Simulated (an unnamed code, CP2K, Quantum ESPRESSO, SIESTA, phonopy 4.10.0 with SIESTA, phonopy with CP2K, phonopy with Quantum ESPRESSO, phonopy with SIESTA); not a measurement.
# ZrO2 (P4_2/nmc): frozen phonons in the unit cell, part 3 of 3

Wanted: relaxed cell and Γ modes of ZrO2 (P4_2/nmc), from more than one program.

Quantum ESPRESSO 7.5; DFT LDA, scalar-relativistic, plane waves, JTH PAW pseudopotentials (first level; the others are named where they enter).

So far, highest optical zone-centre mode (no LO-TO term) (cm⁻¹): step 5 (from forces to phonons, Quantum ESPRESSO LDA (own cell)) 663; step 9 (force constants by phonopy, CP2K LDA DZVP-MOLOPT-SR-GTH) 667.

## (13) From forces to phonons, SIESTA LDA SZP

Level of this step: DFT LDA, numerical atomic orbitals (SZP), PseudoDojo norm-conserving pseudopotentials converted to PSML (phonopy 4.10.0 with SIESTA).

Input file phonons.py:

```python
import numpy as np
import phonopy

ph = phonopy.load('phonopy_disp.yaml', produce_fc=False, is_nac=False)
f = np.load('forces.npy')
ph.forces = f - f.mean(axis=1, keepdims=True)
ph.produce_force_constants()
ph.symmetrize_force_constants()
ph.run_qpoints([[0, 0, 0]])
print('THz', np.round(ph.qpoints.frequencies[0], 3))
ph.set_irreps([0, 0, 0], degeneracy_tolerance=0.05)
ph.show_irreps()
```

On the command line:

```sh
$ python phonons.py
```

What it wrote:

```text
THz [-0.    -0.     0.     4.192  4.192  6.164  6.164  7.11  10.476 10.512
 13.43  13.43  15.014 15.014 18.307 20.21  20.21  20.451]

-------------------------------
  Irreducible representations
-------------------------------
q-point: [0. 0. 0.]
Point group: 4/mmm
Point group at q-point: 4/mmm

Original rotation matrices:

     1         2         3         4         5         6
 --------  --------  --------  --------  --------  --------
  1  0  0   0 -1  0  -1  0  0   0  1  0   1  0  0   0 -1  0
  0  1  0   1  0  0   0 -1  0  -1  0  0   0 -1  0  -1  0  0
  0  0  1   0  0  1   0  0  1   0  0  1   0  0 -1   0  0 -1

     7         8         9        10        11        12
 --------  --------  --------  --------  --------  --------
[...]
13        14        15        16
 --------  --------  --------  --------
 -1  0  0   0  1  0   1  0  0   0 -1  0
  0  1  0   1  0  0   0 -1  0  -1  0  0
  0  0  1   0  0  1   0  0  1   0  0  1

Transformation matrix:

 1.000  0.000  0.000
 0.000  1.000  0.000
 0.000  0.000  1.000

Rotation matrices after transformation matrix:

[...]
sgv       sgd       sgv       sgd
 --------  --------  --------  --------
 -1  0  0   0  1  0   1  0  0   0 -1  0
  0  1  0   1  0  0   0 -1  0  -1  0  0
  0  0  1   0  0  1   0  0  1   0  0  1

Character table:

  1 (  -0.000): Not found. Try adjusting tolerance value in IRREPS.
    ( 3,   0.0) ( 1,   0.0) ( 1, 180.0) ( 1,   0.0) ( 1, 180.0) ( 1, 180.0)
    ( 1, 180.0) ( 1, 180.0) ( 3, 180.0) ( 1, 180.0) ( 1,   0.0) ( 1, 180.0)
    ( 1,   0.0) ( 1,   0.0) ( 1,   0.0) ( 1,   0.0)

  4 (   4.192): Eg
    ( 2,   0.0) ( 0,   0.0) ( 2, 180.0) ( 0,   0.0) ( 0,   0.0) ( 0,   0.0)
[...]
( 0,   0.0) ( 0,   0.0) ( 0,   0.0) ( 0,   0.0)

  6 (   6.164): Eu
[...]
( 0,   0.0) ( 0,   0.0) ( 0,   0.0) ( 0,   0.0)

  8 (   7.110): A1g
[...]
9 (  10.476): Not found. Try adjusting tolerance value in IRREPS.
[...]
11 (  13.430): Eu
[...]
13 (  15.014): Eg
[...]
15 (  18.307): B1g
[...]
16 (  20.210): Eg
[...]
( 0,   0.0) ( 0,   0.0) ( 0,   0.0) ( 0,   0.0)

 18 (  20.451): B2u
    ( 1,   0.0) ( 1, 180.0) ( 1,   0.0) ( 1, 180.0) ( 1, 180.0) ( 1,   0.0)
    ( 1, 180.0) ( 1,   0.0) ( 1, 180.0) ( 1,   0.0) ( 1, 180.0) ( 1,   0.0)
    ( 1,   0.0) ( 1, 180.0) ( 1,   0.0) ( 1, 180.0)
```

Numbers from this step:

| Quantity | Value |
| --- | --- |
| highest optical zone-centre mode (no LO-TO term) | 682.2 cm⁻¹ |
| lowest optical zone-centre mode | 139.8 cm⁻¹ |

No LO-TO term; unit eigenvectors of the mass-weighted matrix. Modes at Γ, with each element's share of the kinetic energy:

| mode | frequency (cm⁻¹) | Zr % | O % |
| --- | --- | --- | --- |
| 1 | 0.0 | 74 | 26 |
| 2 | 0.0 | 74 | 26 |
| 3 | 0.0 | 74 | 26 |
| 4 | 139.8 | 98 | 2 |
| 5 | 139.8 | 98 | 2 |
| 6 | 205.6 | 16 | 84 |
| 7 | 205.6 | 16 | 84 |
| 8 | 237.2 | 0 | 100 |
| 9 | 349.4 | 26 | 74 |
| 10 | 350.6 | 95 | 5 |
| 11 | 448.0 | 10 | 90 |
| 12 | 448.0 | 10 | 90 |
| 13 | 500.8 | 0 | 100 |
| 14 | 500.8 | 0 | 100 |
| 15 | 610.6 | 5 | 95 |
| 16 | 674.1 | 2 | 98 |
| 17 | 674.1 | 2 | 98 |
| 18 | 682.2 | 0 | 100 |

The highest optical mode goes from 663 cm⁻¹ in the first level to 682 cm⁻¹ in the same cell.

## (14) Side by side: Quantum ESPRESSO LDA JTH PAW 50 (own cell) and SIESTA LDA SZP

Modes are paired by rank here, not by symmetry.

The SIESTA run has an energy shift of 0.02 Ry.

Worked out from the results:

| Property | Result |
| --- | --- |
| root-mean-square difference | 29.17 cm⁻¹ |
| largest difference | 57.02 cm⁻¹ |

The 12 of 15 modes that differ most. Frequencies side by side:

| q (reciprocal lattice) | mode | Quantum ESPRESSO LDA JTH PAW 50 (own cell) (cm⁻¹) | SIESTA LDA SZP (cm⁻¹) |
| --- | --- | --- | --- |
| 0 0 0 | 6 | 148.6 | 205.6 |
| 0 0 0 | 7 | 148.6 | 205.6 |
| 0 0 0 | 8 | 265 | 237.2 |
| 0 0 0 | 9 | 323.9 | 349.4 |
| 0 0 0 | 10 | 334 | 350.6 |
| 0 0 0 | 11 | 440.6 | 448 |
| 0 0 0 | 13 | 464.8 | 500.8 |
| 0 0 0 | 14 | 464.8 | 500.8 |
| 0 0 0 | 15 | 599.6 | 610.6 |
| 0 0 0 | 16 | 648.4 | 674.1 |
| 0 0 0 | 17 | 648.4 | 674.1 |
| 0 0 0 | 18 | 663 | 682.2 |

The largest difference on the solved modes is 57.0 cm⁻¹, 8.6 % of the first level's highest frequency, between 149 and 206 cm⁻¹ as paired by rank.

## (15) The ladder

Results are set side by side.

Optical modes at the zone centre, no LO-TO term. Levels:

| level | volume (Å³/atom) | highest (cm⁻¹) | median (cm⁻¹) | lowest optical (cm⁻¹) | imaginary modes |
| --- | --- | --- | --- | --- | --- |
| Quantum ESPRESSO LDA JTH PAW 50 (own cell) | 10.75 | 663 | 440.6 | 144.5 | 0 |
| CP2K LDA DZVP-MOLOPT-SR-GTH 1200 | 10.75 | 667.1 | 442.6 | 144.2 | 0 |
| SIESTA LDA SZP | 10.75 | 682.2 | 448 | 139.8 | 0 |

The highest mode spans 663.0 to 682.2 cm⁻¹ over the rows.

## (16) Outcome

| Quantity | Value |
| --- | --- |
| space group after relaxation | P4_2/nmc |
| highest and lowest optical mode, Quantum ESPRESSO LDA JTH PAW 50 (own cell) | 663 and 144 cm⁻¹ |
| highest and lowest optical mode, CP2K LDA DZVP-MOLOPT-SR-GTH 1200 | 667 and 144 cm⁻¹ |
| highest and lowest optical mode, SIESTA LDA SZP | 682 and 140 cm⁻¹ |
| highest optical zone-centre mode (no LO-TO term) (first level) | 663.0 cm⁻¹ |

**Reading.** With Quantum ESPRESSO LDA the optical modes of ZrO2 at the zone centre run from 145 to 663 cm⁻¹, so it is stable at Γ. Without the LO-TO term the highest polar mode is the transverse one. In the first level's cell, CP2K LDA DZVP-MOLOPT-SR-GTH 1200 misses Quantum ESPRESSO LDA JTH PAW 50 by 0.66 %, and SIESTA LDA SZP, the farthest, misses it by 4.4 % of its highest frequency (root mean square). CP2K LDA DZVP-MOLOPT-SR-GTH 1200 and SIESTA LDA SZP stand 3.8 % apart by the same measure. Where modes are paired by rank, a crossing of modes can hide larger changes than these shares show. No phonons were obtained from SIESTA LDA TZP. No row of the table has an imaginary mode at the zone centre; other wavevectors were not solved. No LO-TO term was added to the displaced-cell results, so polar modes near Γ lack their splitting. These are harmonic frequencies at zero temperature: anharmonic shifts and linewidths and thermal expansion are left out. The unnamed code's run uses PAW files made for PBE under another functional.

Wall times in the study that this comes from, which may hold more runs than are used here (LDA, ZrO2, 6 atoms, k-mesh 6×6×4), on 4 threads of Arm Neoverse V2, shared host:

| program | run | cutoff | basis | supercell | wall time |
| --- | --- | --- | --- | --- | --- |
| unnamed code | SCF | 420 eV | – | – | 1.4 s |

[Host names and launcher messages were left out of these logs when they were recorded.]

[Logs are printed without paths, hosts, clocks, repeated set-up lines and the standing remarks that a program may print on its own settings, such as how far it seeks lower states.]

[Hosts, paths, dates, database ids (printed as entryN), source tags and the programs' standing remarks are cut or masked in the printed files.]
